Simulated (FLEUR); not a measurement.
```json
{"subject": "CrAgSe2: which magnetic order is lowest", "lattice_ang": [[1.841, 1.0629, 7.0767], [-1.841, 1.0629, 7.0767], [0.0, -2.1258, 7.0767]], "atoms": [["Cr", 0.0, 0.0, 0.0], ["Ag", 0.148, 0.148, 0.148], ["Se", 0.264, 0.264, 0.264], ["Se", 0.725, 0.725, 0.725]], "method": "PBE with U = 3.5 eV on Cr d; all-electron FLAPW, Dirac cores, scalar-relativistic bands", "program": "FLEUR MaX-R8.1", "settings_of_one_run": "kmax 3.61 1/bohr, gmax 10.8 1/bohr, muffin tin radii Cr: 2.27, Ag: 2.27, Se: 2.27 bohr, lmax Cr: [8, 6], Ag: [8, 6], Se: [8, 6], hist occupations, smearing width 0.05 eV, mixer Anderson, mixing 0.05, max iterations 120, stop 0.0001 me/bohr³, collinear spin, 8×8×8 k-mesh, double counting FLL, mesh matched on, starting moments 3 0 0 0 μB", "cost": "3 runs, 33 min in all on 4 MPI ranks of Arm Neoverse V1, shared host (the runs of this entry)", "notes": "The run is spin-polarised, with a total moment of 3.00 μB a cell. Only 3 starts were tried; other patterns of signs, canted and longer-period orders were not.", "results": {"lowest_state_found": "ferromagnetic (initial ferro +)", "largest_site_spin_moment": "3.13 μB", "next_finished_state": "antiferromagnetic, 49.3 meV a seeded atom higher", "spinless_run_over_the_lowest_under_a_u_no_clean_measure_of_the_moments": "2883 meV a seeded atom"}}
```

[Logs and program files are shortened in this print: banners, set-up blocks, solver, clock and traceback lines can be left out without a mark of their own.]

[Logs are printed without paths, hosts, clocks, repeated set-up lines and the standing remarks that a program may print on its own settings, such as how far it seeks lower states.]

[Hosts, paths, dates, database ids (printed as entryN), source tags and the programs' standing remarks are cut or masked in the printed files.]

[Where a cell is said to come from a database of computed structures, the database is the Materials Project.]
